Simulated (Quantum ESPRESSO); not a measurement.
# Calculated records

Some values are withheld and marked by numbers in brackets.

**How CdCl2 (R-3m) screens a charge (Quantum ESPRESSO)**

It takes space group R-3m (No. 166, trigonal). The conventional cell has a = 3.827 Å, b = 3.827 Å, c = 18.253 Å, α = 90.00°, β = 90.00°, γ = 120.00°. Cd has 6 Cl at 2.63 Å nearest. Nearest to Cl lie 3 Cd at 2.63 Å. Farther neighbours and most contacts between anions are not listed.

```
Cd Cl
1.0
     1.91351    1.10477    6.08445
    -1.91351    1.10477    6.08445
     0.00000   -2.20954    6.08445
Cd Cl
1 2
Direct
  0.00000 0.00000 0.00000
  0.74488 0.74488 0.74488
  0.25512 0.25512 0.25512
```

```yaml
method: Quantum ESPRESSO plane-wave DFT, PBEsol, GBRV 1.5 PBEsol potentials; DFPT dielectric tensors, Born charges and zone-centre modes of the host (and 1 further level or step)
program: Quantum ESPRESSO 7.5
settings_of_one_run: pp set GBRV 1.5 PBEsol, k points 8x8x8 Gamma-centred, cutoff 544.228 eV, 17 bands, potential files Cd: cd_pbesol_v1.uspp.F.UPF, Cl: cl_pbesol_v1.4.uspp.F.UPF, valence Cd: 12.0, Cl: 7.0 e, potential kinds Cd: us, Cl: us, cell from relaxed with Quantum ESPRESSO at this level in an earlier run
cost: 2 runs, 15 min in all on 4 MPI ranks of Intel Xeon 6975P-C (Granite Rapids), shared host (the runs of this entry)
electronic_dielectric_constant_mean: [2]
static_dielectric_constant_mean: [1]
lowest_optical_mode: 126 cm⁻¹
highest_optical_mode_without_the_long_range_field: 218 cm⁻¹
```

Q: Give the missing entries.

[1] static dielectric constant, mean (CdCl2 (R-3m)): 6.56. The electrons alone screen by 3.39 on average and the ions raise this to 6.56, so the ions give 48 % of the static constant.
[2] electronic dielectric constant, mean (CdCl2 (R-3m)): 3.39. The electrons alone screen by 3.39 on average and the ions raise this to 6.56, so the ions give 48 % of the static constant.

[Logs are printed without paths, hosts, clocks, repeated set-up lines and the standing remarks that a program may print on its own settings, such as how far it seeks lower states.]

[Hosts, paths, dates, database ids (printed as entryN), source tags and the programs' standing remarks are cut or masked in the printed files.]
